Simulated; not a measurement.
# 23Na NMR of paramagnetic Na4CoO3

How far does Co shift the 23Na and 17O resonances of Na4CoO3 at 320 K?

Main program and level: unnamed code; DFT, PBEsol+U, plane-wave PAW, default files (PAW set soft_2), collinear spin, scalar-relativistic.

**1. The structure**

The cell holds 16 atoms: 2 Co, 8 Na and 6 O. Its edges and angles: a = 5.758 Å, b = 6.220 Å, c = 8.144 Å, α = 68.8°, β = 90.0°, γ = 62.5°.

The cell is an entry of the Crystallography Open Database; it need not be the form that is stable at ambient conditions. The atoms were relaxed beforehand at this level of theory at fixed cell, with all moments parallel.

**2. The ferromagnetic state**

The hyperfine field is read from the state with all Co moments parallel, which stands for the saturated paramagnet. A Hubbard U holds the open shell closer to the ion than the plain functional does, which changes how much spin reaches the ligands.

input.yaml

```yaml
crystal:
  lattice:
    - [5.758, 0.0, 0.0]
    - [2.8759274115, 5.5152009505, 0.0]
    - [0.0014213961, 3.3266634127, 7.4335754868]
  atoms:
    - { symbol: Co, position: [0.3033731457, 0.9986674102, 0.5008719762], spin: 3.0 }
    - { symbol: Co, position: [0.0047481839, -0.0018274926, 0.0010651306], spin: 3.0 }
    - { symbol: Na, position: [0.5393423677, 0.5414192818, 0.8795744656] }
    - { symbol: Na, position: [0.9447280767, 0.7339740679, 0.6957096166] }
    - { symbol: Na, position: [0.226212099, 0.5414053708, 0.3797740161] }
    - { symbol: Na, position: [0.7736203664, 0.3403530143, 0.6018611103] }
    - { symbol: Na, position: [0.3956674948, 0.1758791956, 0.7892599555] }
    - { symbol: Na, position: [0.6276219726, 0.7341807629, 0.196266985] }
    - { symbol: Na, position: [0.1916177185, 0.3416095563, 0.1013725712] }
    - { symbol: Na, position: [0.734435787, 0.1767393255, 0.2888698404] }
    - { symbol: O, position: [0.3263743627, 0.674574958, 0.5854623583] }
    - { symbol: O, position: [0.6580775157, 0.0943696713, 0.0446389983] }
    - { symbol: O, position: [0.992740123, 0.3310920321, 0.3601255559] }
    - { symbol: O, position: [0.3060292913, 0.6744394119, 0.0854972636] }
    - { symbol: O, position: [0.5542504907, 0.0945899356, 0.5446455957] }
    - { symbol: O, position: [0.9830610044, 0.3307334984, 0.8602045608] }
magnetization:
  spin_polarized: true
kpoints:
  mp_grid: { grid: [5, 5, 3] }
scf:
  lower_state_search: "off"
  occupations: { method: fermi_dirac, width: 0.02 }
hamiltonian:
  xc: pbesol
  hubbard: [{ species: Co, l: d, u_eff: 3.3 }]
output:
  efg:
    contact_densities: true
    quadrupole_moments_barn: { Co: 0.42, Na: 0.104, O: -0.02558 }
  forces: false
  write_density: true
  write_potential: true
  elf: true
  volumetric_format: npy
```

Started as:

```
dft run input.yaml --threads 4 --pin off --max-ram 8192MiB --backend cpu --events-out ev --progress --plain --runs-dir out
```

Numbers of over 12 decimals in the logs are rounded to 6 here.

The log of the run:

```text
[a pick of lines, long numbers rounded; other set-up, energy and force rows are left out]
Functional definition: PBEsol
Crystal: 16 atoms, lattice volume = 236.065 Å³
Basis set: ecut = 420 eV, 4625 PW (Γ)
Symmetry: 1 space group operations
Magnetic group: BNS 1.1 (UNI 1), of the structure as read, at distance tolerance 6.2e-5 Å
k-points: 38 of 75 (time reversal used)
Functional: x = pbesol(κ = 0.804, μ = 0.123457), c = pbesol(β = 0.046)
SCF iter   1: F=—  HF=-25362.691774 eV  |F-HF|=—  |Δ(HF+E_count)|=         —  Δρ=8.91e-2 (↑4.59e-2 ↓8.91e-2)  dr2=2.68e1  dr2_m=2.10e0  M=6.027 μB ∫|m|=6.264 μB  β_m=0.30  ethr=3.10e-3  ⟨swp⟩=6.0  Hψ=23707  notcnv=0  defer=41
preconditioner: auto → Resta (q_TF=auto, 2.507 Å⁻¹)  ε∞=4.4  [insulator: Δε(μ)=0.185 eV  Ē_g=10.299 eV  σ=0.020 eV  W_gap=0.96  n_scr=64 (ndim 8)  ℏωp=19.0 eV  f_vac=0.000  D(μ)=0.72/eV (n_scr^D=0)  ε∞_Penn≈4.4]
SCF iter   2: F=—  HF=-25359.444188 eV  |F-HF|=—  |Δ(HF+E_count)|=    3.25e0  Δρ=4.71e-2 (↑2.85e-2 ↓4.71e-2)  dr2=1.00e1  dr2_m=5.37e-1  M=6.397 μB ∫|m|=6.879 μB  β_m=0.30  ethr=3.10e-3  ⟨swp⟩=2.7  Hψ=14154  notcnv=0  defer=885
SCF iter   3: F=—  HF=-25358.858420 eV  |F-HF|=—  |Δ(HF+E_count)|=   5.86e-1  Δρ=3.21e-2 (↑1.60e-2 ↓3.21e-2)  dr2=2.79e0  dr2_m=4.82e-1  M=6.000 μB ∫|m|=6.413 μB  β_m=0.30  ethr=3.10e-3  ⟨swp⟩=2.0  Hψ=9665  notcnv=0  defer=899
SCF iter   4: F=—  HF=-25358.849487 eV  |F-HF|=—  |Δ(HF+E_count)|=   8.93e-3  Δρ=2.04e-2 (↑1.24e-2 ↓2.04e-2)  dr2=1.57e0  dr2_m=2.10e-1  M=6.000 μB ∫|m|=6.436 μB  β_m=0.59  ethr=1.97e-3  ⟨swp⟩=2.0  Hψ=7623  notcnv=0  defer=895
SCF iter   5: F=—  HF=-25359.314087 eV  |F-HF|=—  |Δ(HF+E_count)|=   4.65e-1  Δρ=2.84e-2 (↑1.06e-2 ↓2.84e-2)  dr2=2.43e0  dr2_m=1.95e-1  M=6.000 μB ∫|m|=6.324 μB  β_m=0.46  ethr=1.10e-3  ⟨swp⟩=3.3  Hψ=12828  notcnv=0  defer=899
SCF iter   6: F=—  HF=-25358.992837 eV  |F-HF|=—  |Δ(HF+E_count)|=   3.21e-1  Δρ=3.83e-3 (↑2.65e-3 ↓3.83e-3)  dr2=6.19e-2  dr2_m=7.45e-3  M=6.000 μB ∫|m|=6.370 μB  β_m=0.70  ethr=1.10e-3  ⟨swp⟩=2.0  Hψ=12744  notcnv=0  defer=897
SCF iter   7: F=—  HF=-25359.023154 eV  |F-HF|=—  |Δ(HF+E_count)|=   3.03e-2  Δρ=2.03e-3 (↑7.52e-4 ↓2.03e-3)  dr2=1.33e-2  dr2_m=1.90e-3  M=6.000 μB ∫|m|=6.340 μB  β_m=0.82  ethr=4.36e-5  ⟨swp⟩=2.4  Hψ=8153  notcnv=0  defer=897
SCF iter   8: F=—  HF=-25359.030602 eV  |F-HF|=—  |Δ(HF+E_count)|=   7.45e-3  Δρ=1.09e-3 (↑8.58e-4 ↓1.09e-3)  dr2=5.15e-3  dr2_m=2.88e-4  M=6.000 μB ∫|m|=6.334 μB  β_m=0.73  ethr=9.34e-6  ⟨swp⟩=2.1  Hψ=11833  notcnv=0  defer=897
SCF iter   9: F=—  HF=-25359.030661 eV  |F-HF|=—  |Δ(HF+E_count)|=   5.98e-5  Δρ=8.00e-4 (↑3.65e-4 ↓8.00e-4)  dr2=2.02e-3  dr2_m=1.81e-4  M=6.000 μB ∫|m|=6.332 μB  β_m=0.75  ethr=3.63e-6  ⟨swp⟩=2.0  Hψ=11872  notcnv=0  defer=897
SCF iter  10: F=—  HF=-25359.031050 eV  |F-HF|=—  |Δ(HF+E_count)|=   3.88e-4  Δρ=6.63e-4 (↑3.16e-4 ↓6.63e-4)  dr2=1.44e-3  dr2_m=1.23e-4  M=6.000 μB ∫|m|=6.333 μB  β_m=0.70  ethr=1.42e-6  ⟨swp⟩=2.0  Hψ=11830  notcnv=0  defer=897
[...]
SCF iter  12: F=—  HF=-25359.031530 eV  |F-HF|=—  |Δ(HF+E_count)|=   2.94e-4  Δρ=2.10e-4 (↑1.04e-4 ↓2.10e-4)  dr2=1.16e-4  dr2_m=1.44e-5  M=6.000 μB ∫|m|=6.332 μB  β_m=0.92  ethr=1.28e-7  ⟨swp⟩=2.0  Hψ=11391  notcnv=0  defer=897
SCF iter  13: F=—  HF=-25359.031718 eV  |F-HF|=—  |Δ(HF+E_count)|=   1.88e-4  Δρ=2.39e-4 (↑1.47e-4 ↓2.39e-4)  dr2=2.36e-4  dr2_m=1.34e-5  M=6.000 μB ∫|m|=6.332 μB  β_m=0.92  ethr=8.18e-8  ⟨swp⟩=2.0  Hψ=10586  notcnv=0  defer=897
SCF iter  14: F=—  HF=-25359.031866 eV  |F-HF|=—  |Δ(HF+E_count)|=   1.49e-4  Δρ=3.34e-4 (↑2.04e-4 ↓3.34e-4)  dr2=4.36e-4  dr2_m=1.63e-5  M=6.000 μB ∫|m|=6.333 μB  β_m=0.44  ethr=8.18e-8  ⟨swp⟩=2.0  Hψ=11635  notcnv=0  defer=897
SCF iter  15: F=—  HF=-25359.031935 eV  |F-HF|=—  |Δ(HF+E_count)|=   6.84e-5  Δρ=1.56e-4 (↑8.21e-5 ↓1.56e-4)  dr2=7.18e-5  dr2_m=6.09e-6  M=6.000 μB ∫|m|=6.332 μB  β_m=0.42  ethr=8.18e-8  ⟨swp⟩=2.0  Hψ=11315  notcnv=0  defer=897
SCF iter  16: F=—  HF=-25359.032037 eV  |F-HF|=—  |Δ(HF+E_count)|=   1.02e-4  Δρ=7.37e-5 (↑4.20e-5 ↓7.37e-5)  dr2=1.52e-5  dr2_m=2.14e-6  M=6.000 μB ∫|m|=6.332 μB  β_m=0.63  ethr=5.06e-8  ⟨swp⟩=2.0  Hψ=12202  notcnv=0  defer=897
SCF iter  17: F=—  HF=-25359.032137 eV  |F-HF|=—  |Δ(HF+E_count)|=   1.01e-4  Δρ=4.23e-5 (↑2.04e-5 ↓4.23e-5)  dr2=8.38e-6  dr2_m=6.13e-7  M=6.000 μB ∫|m|=6.331 μB  β_m=0.73  ethr=1.07e-8  ⟨swp⟩=2.1  Hψ=11479  notcnv=0  defer=897
SCF iter  18: F=—  HF=-25359.032145 eV  |F-HF|=—  |Δ(HF+E_count)|=   7.86e-6  Δρ=3.35e-5 (↑1.87e-5 ↓3.35e-5)  dr2=4.89e-6  dr2_m=2.18e-7  M=6.000 μB ∫|m|=6.331 μB  β_m=0.74  ethr=5.90e-9  ⟨swp⟩=2.0  Hψ=11363  notcnv=0  defer=897
SCF iter  19: F=—  HF=-25359.032147 eV  |F-HF|=—  |Δ(HF+E_count)|=   1.42e-6  Δρ=3.67e-5 (↑2.19e-5 ↓3.67e-5)  dr2=5.55e-6  dr2_m=1.91e-7  M=6.000 μB ∫|m|=6.331 μB  β_m=0.62  ethr=3.44e-9  ⟨swp⟩=2.0  Hψ=11446  notcnv=0  defer=897
SCF iter  20: F=—  HF=-25359.032146 eV  |F-HF|=—  |Δ(HF+E_count)|=   3.02e-7  Δρ=1.27e-5 (↑8.69e-6 ↓1.27e-5)  dr2=7.01e-7  dr2_m=4.95e-8  M=6.000 μB ∫|m|=6.331 μB  β_m=0.60  ethr=3.44e-9  ⟨swp⟩=2.0  Hψ=11263  notcnv=0  defer=897
SCF iter  21: F=-25359.032147 eV  HF=-25359.032146 eV  |F-HF|=3.73e-8  |Δ(HF+E_count)|=   6.20e-8  Δρ=5.90e-6 (↑1.97e-6 ↓5.90e-6)  dr2=6.41e-8  dr2_m=1.84e-8  M=6.000 μB ∫|m|=6.331 μB  ethr=7.04e-11  ⟨swp⟩=9.4  Hψ=28903  notcnv=0
SCF 1 converged in 21 iterations: F = -25359.032147 eV  dr2 = 6.41e-8
SCF converged after 21 iterations
Magnetization: 6.0000 μB (74.0000 up, 68.0000 down)
Absolute magnetization: 6.3312 μB (∫|ρ↑−ρ↓|, with the PAW one-centre terms)
Per-site moments (μB) at R_I (Å): [(2.273359, 0.749654), (2.273446, 0.749782), (0.00192115, 0.947717), (0.00320691, 0.916629), (0.00189663, 0.947153), (0.00045782, 0.966081), (0.000404509, 0.939971), (0.00318707, 0.916237), (0.000442325, 0.965326), (0.000410094, 0.940196), (0.156171, 0.749654), (0.126224, 0.773654), (0.111564, 0.788283), (0.155882, 0.749782), (0.125918, 0.774038), (0.111536, 0.788324)]
Free energy (F): -25359.032147 eV
Fermi energy:    5.228590 eV
--- PAW observables at the nuclei: V_zz in 10²¹ V/m², potentials from the cell's mean, atoms counted from 1 ---
  atom   1  Co V_zz =    +9.068701   η = 0.4827   by run symmetry: allowed   C_q = +92.0977 MHz
            electrostatic potential = -3378.761992 V   contact ρ = 114440.682190 e/Å³   contact ρ_s (e/Å³): all electrons -3.466684, valence +3.089353
  atom   2  Co V_zz =    +9.054384   η = 0.4837   by run symmetry: allowed   C_q = +91.9523 MHz
            electrostatic potential = -3378.761303 V   contact ρ = 114440.693774 e/Å³   contact ρ_s (e/Å³): all electrons -3.465195, valence +3.090533
  atom   3  Na V_zz =    +1.673019   η = 0.6513   by run symmetry: allowed   C_q = +4.2072 MHz
            electrostatic potential = -976.904637 V   contact ρ = 5876.883120 e/Å³   contact ρ_s (e/Å³): all electrons +0.090413, valence +0.088094
  atom   4  Na V_zz =    +2.573550   η = 0.3625   by run symmetry: allowed   C_q = +6.4717 MHz
            electrostatic potential = -976.584670 V   contact ρ = 5876.906975 e/Å³   contact ρ_s (e/Å³): all electrons +0.136238, valence +0.135353
  atom   5  Na V_zz =    +1.673233   η = 0.6603   by run symmetry: allowed   C_q = +4.2077 MHz
            electrostatic potential = -976.907791 V   contact ρ = 5876.885132 e/Å³   contact ρ_s (e/Å³): all electrons +0.089059, valence +0.086768
  atom   6  Na V_zz =    +1.567827   η = 0.5486   by run symmetry: allowed   C_q = +3.9426 MHz
            electrostatic potential = -976.610402 V   contact ρ = 5876.752861 e/Å³   contact ρ_s (e/Å³): all electrons -0.003435, valence -0.003007
  atom   7  Na V_zz =    +2.391456   η = 0.5746   by run symmetry: allowed   C_q = +6.0138 MHz
            electrostatic potential = -976.738760 V   contact ρ = 5876.886969 e/Å³   contact ρ_s (e/Å³): all electrons -0.015154, valence -0.014455
  atom   8  Na V_zz =    +2.564955   η = 0.3611   by run symmetry: allowed   C_q = +6.4501 MHz
            electrostatic potential = -976.586857 V   contact ρ = 5876.906928 e/Å³   contact ρ_s (e/Å³): all electrons +0.135179, valence +0.134321
  atom   9  Na V_zz =    +1.579741   η = 0.5613   by run symmetry: allowed   C_q = +3.9726 MHz
            electrostatic potential = -976.611472 V   contact ρ = 5876.753726 e/Å³   contact ρ_s (e/Å³): all electrons -0.004312, valence -0.003871
  atom  10  Na V_zz =    +2.384534   η = 0.5790   by run symmetry: allowed   C_q = +5.9964 MHz
            electrostatic potential = -976.739119 V   contact ρ = 5876.886746 e/Å³   contact ρ_s (e/Å³): all electrons -0.015151, valence -0.014446
  atom  11  O  V_zz =    +2.271900   η = 0.5975   by run symmetry: allowed   C_q = -1.4052 MHz
            electrostatic potential = -619.154086 V   contact ρ = 2143.737452 e/Å³   contact ρ_s (e/Å³): all electrons +0.206392, valence +0.504478
  atom  12  O  V_zz =    +3.504690   η = 0.3796   by run symmetry: allowed   C_q = -2.1677 MHz
            electrostatic potential = -619.519496 V   contact ρ = 2143.611216 e/Å³   contact ρ_s (e/Å³): all electrons +0.296374, valence +0.527713
  atom  13  O  V_zz =    +3.751396   η = 0.3032   by run symmetry: allowed   C_q = -2.3203 MHz
            electrostatic potential = -619.621324 V   contact ρ = 2143.528102 e/Å³   contact ρ_s (e/Å³): all electrons +0.350013, valence +0.549047
  atom  14  O  V_zz =    +2.280810   η = 0.5939   by run symmetry: allowed   C_q = -1.4107 MHz
            electrostatic potential = -619.153025 V   contact ρ = 2143.733878 e/Å³   contact ρ_s (e/Å³): all electrons +0.205822, valence +0.503323
  atom  15  O  V_zz =    +3.501073   η = 0.3748   by run symmetry: allowed   C_q = -2.1655 MHz
            electrostatic potential = -619.520917 V   contact ρ = 2143.608729 e/Å³   contact ρ_s (e/Å³): all electrons +0.297306, valence +0.527962
  atom  16  O  V_zz =    +3.753563   η = 0.3006   by run symmetry: allowed   C_q = -2.3217 MHz
            electrostatic potential = -619.623020 V   contact ρ = 2143.527024 e/Å³   contact ρ_s (e/Å³): all electrons +0.352275, valence +0.551171
--- Band table (eV; the first three rows and the last of 76) ---
  k-point 0 ↑: bands = ["-91.1191", "-91.1186", "-55.3755", "-55.3752", "-54.5360", "-54.5356", "-53.5962", "-53.5955", "-45.7556", "-45.7534", "-45.6835", "-45.6827", "-45.5891", "-45.5886", "-45.4413", "-45.4388", "-17.9519", "-17.9384", "-17.9008", "-17.8903", "-17.8605", "-17.8588", "-17.8396", "-17.8150", "-17.8070", "-17.7974", "-17.7598", "-17.7534", "-17.7416", "-17.7323", "-17.6982", "-17.6710", "-17.6378",  [...]
  k-point 1 ↑: bands = ["-91.1191", "-91.1186", "-55.3755", "-55.3752", "-54.5360", "-54.5356", "-53.5962", "-53.5955", "-45.7555", "-45.7534", "-45.6835", "-45.6827", "-45.5891", "-45.5886", "-45.4413", "-45.4388", "-17.9488", "-17.9417", "-17.8984", "-17.8931", "-17.8625", "-17.8612", "-17.8314", "-17.8193", "-17.8029", "-17.7977", "-17.7593", "-17.7562", "-17.7407", "-17.7365", "-17.6895", "-17.6755", "-17.6371",  [...]
  k-point 2 ↑: bands = ["-91.1191", "-91.1186", "-55.3755", "-55.3752", "-54.5360", "-54.5356", "-53.5962", "-53.5955", "-45.7555", "-45.7534", "-45.6836", "-45.6827", "-45.5891", "-45.5886", "-45.4413", "-45.4388", "-17.9482", "-17.9393", "-17.8920", "-17.8907", "-17.8613", "-17.8558", "-17.8350", "-17.8189", "-17.8017", "-17.7979", "-17.7658", "-17.7607", "-17.7410", "-17.7364", "-17.6930", "-17.6727", "-17.6391",  [...]
  k-point 37 ↓: bands = ["-88.1227", "-88.1221", "-51.9156", "-51.9151", "-51.5124", "-51.5117", "-51.3215", "-51.3210", "-45.7523", "-45.7502", "-45.6833", "-45.6824", "-45.5890", "-45.5886", "-45.4402", "-45.4377", "-17.9432", "-17.9387", "-17.8851", "-17.8802", "-17.8520", "-17.8498", "-17.8281", "-17.8215", "-17.7925", "-17.7894", "-17.7728", "-17.7640", "-17.7396", "-17.7390", "-17.6866", "-17.6818", "-17.6423", [...]
Occupation matrices written to <dir>
```

Elapsed: 63 s, on 4 threads of Intel Xeon Platinum 8375C at 2.90GHz (Ice Lake), shared host; peak memory 1.7 GiB.

The cell holds 6.00 μB on 2 Co, so S = 1.50. The contact field is B = (2μ₀/3) μB ρ_s, 7.769 T for 1 e/Å³, and A_iso = γB/(2πS) sums over all ions. The valence part leaves out the polarisation of the shells that the files keep in the core (H has none; for Li and Na most or all inner electrons count as valence):

| site | atom | atoms in cell | links to Co | field (T) | valence part (T) | A_iso (MHz) |
| --- | --- | --- | --- | --- | --- | --- |
| Na(1) | 3 | 2 | 3 Co through links of 88 to 94° (3) and 118° (1) | 0.702 | 0.684 | 5.28 |
| Na(2) | 4 | 2 | 3 Co through links of 105 to 110° (2) and 178° (1) | 1.06 | 1.05 | 7.95 |
| Na(3) | 6 | 1 | 4 Co through links of 89 to 94° (2), 110° (1) and 164° (1) | -0.0267 | -0.0234 | -0.200 |
| Na(4) | 7 | 2 | 4 Co through links of 94 to 99° (2), 108° (1) and 167° (1) | -0.118 | -0.112 | -0.884 |
| Na(5) | 9 | 1 | 4 Co through links of 89 to 94° (2), 109° (1) and 164° (1) | -0.0335 | -0.0301 | -0.252 |
| O(1) | 11 | 2 | bonded to 1 Co at 1.82 Å | 1.60 | 3.92 | -6.17 |
| O(2) | 12 | 2 | bonded to 1 Co at 1.88 Å | 2.30 | 4.1 | -8.86 |
| O(3) | 13 | 2 | bonded to 1 Co at 1.91 Å | 2.72 | 4.27 | -10.5 |

Spin density in the ac plane of the conventional cell at fractional y = 0.150, with atoms of Co and Na within 0.2 Å of it.

Ten even steps from '_' (-0.01 × 1e0 e/Å³) to '@' (6.54 × 1e0 e/Å³), each cell a mean:
```
______________________________________________________________
______________________________________________________________
______________________________________________________________
______________________________________________________________
______________________________________________________________
______________________________________________________________
______________________________________________________________
______________________________________________________________
______________________________________________________________
________..::..________________________________________________
______..%%@@::________________________________________________
______::**--__________________________________________________
______________________________________________________________
______________________________________________________________
______________________________________________________________
______________________________________________________________
______________________________________________________________
______________________________________________________________
______________________________________________________________
______________________________________________________________
______________________________________________________________
______________________________________________________________
```
Columns run along a (11.0 Å), rows up along c (8.1 Å), edges of the conventional cell, whose origin can differ from the input's. Atoms in or near the plane, at fractional coordinates: Co at (0.15, 0.50), Na at (0.38, 0.88), Na at (0.79, 0.70), Na at (0.56, 0.29).

[end of part 1 of 2]

[Logs are printed without paths, hosts, clocks, repeated set-up lines and the standing remarks that a program may print on its own settings, such as how far it seeks lower states.]

[Hosts, paths, dates, database ids (printed as entryN), source tags and the programs' standing remarks are cut or masked in the printed files.]
